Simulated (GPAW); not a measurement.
# Se: what the settings do to the optical spectrum, part 2 of 2

How far do the settings move the optical read-outs of Se?

GPAW 26.7.0; DFT, PBE, plane-wave PAW (GPAW data sets), scalar-relativistic, RPA, optical limit.

So far, electronic dielectric constant ε∞, mean over x, y and z (by symmetry where fewer were run): step 4 (dielectric function, RPA) 9.63.

## 7. Bootstrap kernel with scissors of 0.5 eV

The bootstrap kernel takes its long-range strength from the dielectric function itself, with no typed parameter.

This step: DFT, PBE, plane-wave PAW (GPAW data sets), scalar-relativistic, linear-response TDDFT with the bootstrap kernel, optical limit (GPAW 26.7.0).

The input, df.py:

```python
from gpaw.response.df import DielectricFunction

df = DielectricFunction('full.gpw', frequencies={'type': 'nonlinear', 'domega0': 0.03, 'omega2': 8},
                        ecut=50,
                        eta=0.2,
                        nbands=48,
                        eshift=0.5,
                        txt='df.txt')
for direction in ['x']:
    df.get_dielectric_function(xc='Bootstrap', direction=direction, filename=f'df_{direction}.csv')
```

Launch:

```console
> OMP_NUM_THREADS=1 python df.py
```

Numbers of over 12 decimals in the logs are rounded to 6 here.

The program printed:

```text
Using integrator: PointIntegrator
NonLinearFrequencyDescriptor(from 0.000 to 47.973 eV, 460 points)
Nonperiodic BCs:  [False False False]
Using integrator: PointIntegrator
NonLinearFrequencyDescriptor(from 0.000 to 47.973 eV, 460 points)
Nonperiodic BCs:  [False False False]

Calculating chi0 body with:
    Ground state adapter containing:
    Number of spins: 1
    Number of kpoints: 1728
    Number of irreducible kpoints: 476
    Number of completely occupied states: 9
    Number of partially occupied states: 9

    Linear response parametrization:
    q_c: [0.0, 0.0, 0.0]
[...]
Calculating chi0 optical extensions with:
    Ground state adapter containing:
    Number of spins: 1
    Number of kpoints: 1728
    Number of irreducible kpoints: 476
    Number of completely occupied states: 9
    Number of partially occupied states: 9

    Linear response parametrization:
    Number of frequency points: 460
    Planewave cutoff: 50.0
    Number of bands: 48
    Number of planewaves: 71
    Broadening (eta): 0.2
Integrating chi0 head and wings.

Symmetries of q_c:
    Direct symmetries (Uq -> q): 2
    Indirect symmetries (TUq -> q): 2
In total 4 allowed symmetries.

476 groups of equivalent kpoints. 72.453704% reduction.

Integral kind: spectral function wings
```

Run time: 89 s. Hardware: 1 thread of Arm Neoverse V2, shared host; peak memory 0.35 GiB.

Numbers from this step:

```
electronic dielectric constant ε∞ along x : 7.708
main peak of Im epsilon, first axis       : 3.430 eV
```

The runs together. The Im ε by photon energy; read off at these points:

```
photon energy (eV)  base run  bootstrap kernel with scissors of 0.5 eV
               0.0         0                                         0
               1.0     0.919                                     0.368
               2.0      3.73                                      4.59
               3.0      7.89                                      6.90
               3.4      7.50                                      9.23
               4.0      6.23                                      7.76
               5.0      2.81                                      4.43
               6.0      1.75                                      2.39
               7.0      1.97                                      1.78
               8.0      2.90                                      2.41
               9.0      2.83                                      3.23
              10.0      3.89                                      3.33
              10.4      3.39                                      3.98
              11.0      3.49                                      3.38
              12.0      2.80                                      3.07
              13.0      2.20                                      2.49
              14.0      1.55                                      1.70
              15.0      1.09                                      1.20
              16.0     0.909                                     0.968
              17.0     0.712                                     0.785
              18.0     0.619                                     0.633
              19.0     0.632                                     0.634
              20.0     0.551                                     0.565
              21.0     0.446                                     0.478
              22.0     0.404                                     0.425
              23.0     0.323                                     0.358
              24.0     0.300                                     0.308
```

ε∞ along x goes from 7.86 to 7.71, at about the same cost with the bands' step included (this step alone took 89 s, against 90 s). Kernel and scissors change together here, so their effects are mixed. The two runs hold different numbers of directions, so their times don't compare closely.

## 8. Local-field cutoff, 130 eV

The size of the dielectric matrix is changed.

This step: DFT, PBE, plane-wave PAW (GPAW data sets), scalar-relativistic, RPA, optical limit (GPAW 26.7.0).

The input, df.py:

```python
from gpaw.response.df import DielectricFunction

df = DielectricFunction('full.gpw', frequencies={'type': 'nonlinear', 'domega0': 0.03, 'omega2': 8},
                        ecut=130,
                        eta=0.2,
                        nbands=48,
                        txt='df.txt')
for direction in ['z']:
    df.get_dielectric_function(xc='RPA', direction=direction, filename=f'df_{direction}.csv')
```

Launch:

```console
> OMP_NUM_THREADS=1 python df.py
```

The program printed:

```text
Using integrator: PointIntegrator
NonLinearFrequencyDescriptor(from 0.000 to 47.973 eV, 460 points)
Nonperiodic BCs:  [False False False]
Using integrator: PointIntegrator
NonLinearFrequencyDescriptor(from 0.000 to 47.973 eV, 460 points)
Nonperiodic BCs:  [False False False]

Calculating chi0 body with:
    Ground state adapter containing:
    Number of spins: 1
    Number of kpoints: 1728
    Number of irreducible kpoints: 476
    Number of completely occupied states: 9
    Number of partially occupied states: 9

    Linear response parametrization:
    q_c: [0.0, 0.0, 0.0]
[...]
Calculating chi0 optical extensions with:
    Ground state adapter containing:
    Number of spins: 1
    Number of kpoints: 1728
    Number of irreducible kpoints: 476
    Number of completely occupied states: 9
    Number of partially occupied states: 9

    Linear response parametrization:
    Number of frequency points: 460
    Planewave cutoff: 130.0
    Number of bands: 48
    Number of planewaves: 279
    Broadening (eta): 0.2
Integrating chi0 head and wings.

Symmetries of q_c:
    Direct symmetries (Uq -> q): 2
    Indirect symmetries (TUq -> q): 2
In total 4 allowed symmetries.

476 groups of equivalent kpoints. 72.453704% reduction.

Integral kind: spectral function wings
```

Wall time 2.1 min (1 thread); peak memory 1.9 GiB.

This step gave:

| Property | Result |
| --- | --- |
| main peak of Im epsilon, E along z | 3.148 eV |
| centre of weight of the main loss peak, E along z | 18.03 eV |
| electronic dielectric constant ε∞ along z | 12.69 |

The runs together. Im ε against photon energy; read off at these points:

```
photon energy (eV)  base run  local-field cutoff, 130 eV
               0.0         0                           0
               1.0     0.973                       0.922
               2.0      6.56                        6.16
               3.0      21.6                        20.4
               3.1      22.0                        20.9
               4.0      12.2                        12.0
               5.0      4.33                        4.22
               6.0      3.77                        3.60
               7.0      5.83                        5.37
               7.6      7.10                        6.97
               8.0      5.89                        6.81
               9.0      3.69                        4.18
              10.0      1.42                        1.52
              11.0      1.32                        1.35
              12.0      1.05                        1.06
              13.0     0.792                       0.800
              14.0     0.708                       0.711
              15.0     0.521                       0.516
              16.0     0.475                       0.471
              17.0     0.463                       0.463
              18.0     0.417                       0.412
              19.0     0.426                       0.421
              20.0     0.414                       0.412
              21.0     0.336                       0.335
              22.0     0.271                       0.272
              23.0     0.235                       0.234
              24.0     0.206                       0.206
```

ε∞ along z goes from 13.2 to 12.7, at about the same cost with the bands' step included (this step alone took 2.1 min, against 90 s). The two runs hold different numbers of directions, so their times don't compare closely.

## 9. The ladder

Missteps, static runs and runs along another axis are left out of this table.

Times include the step that made the bands; memory is that of the last step alone.

Times are for 1 thread of Arm Neoverse V2, shared host. The runs compared:

```
no.                                       run  electronic dielectric constant ε∞ along x    time  memory (GiB)
  1                  dielectric function, RPA                                      7.861  17 min          0.35
  2                               fewer bands                                      7.778  16 min          0.33
  3                               ALDA kernel                                      8.218  17 min           0.7
  4  bootstrap kernel with scissors of 0.5 eV                                      7.708  17 min          0.35
```

## 10. Results

```yaml
electronic_dielectric_constant_eps_infinity_mean_over_x_y_and_z_by_symmetry_where_fewer_were_run_rpa: 9.63
```

In words: ε∞ moves most in “ALDA kernel, E ∥ x” (+5 %), “local-field cutoff, 130 eV, E ∥ z” (-4 %) and “bootstrap kernel with scissors of 0.5 eV, E ∥ x” (-2 %). On the mesh the gap is 0.96 eV and the least direct gap 1.19 eV, so on this mesh the band edges lie at different points. Across the runs of step 9 the electronic dielectric constant ε∞ along x runs from 7.71 (bootstrap kernel with scissors of 0.5 eV) to 8.22 (ALDA kernel). In the base spectrum excitons and phonon-assisted transitions are missing; PBE gaps are as a rule too small, which pulls the onset down and ε∞ up. Long-range and bootstrap kernels model the attraction of electron and hole only roughly. In the base run the sum runs over mesh points 0.14 Å⁻¹ apart with no interpolation, so peaks are partly noise of the mesh; over so small a direct gap single mesh points weigh heavily, so ε∞, n and their changes from run to run can be far off. Besides steps told in other documents, this task had 1 run with a known fault of program or setting; those not told in a step above aren't shown.

[Machine, clock and banner lines and Python warnings are left out of the logs.]

[Logs are printed without paths, hosts, clocks, repeated set-up lines and the standing remarks that a program may print on its own settings, such as how far it seeks lower states.]

[Hosts, paths, dates, database ids (printed as entryN), source tags and the programs' standing remarks are cut or masked in the printed files.]
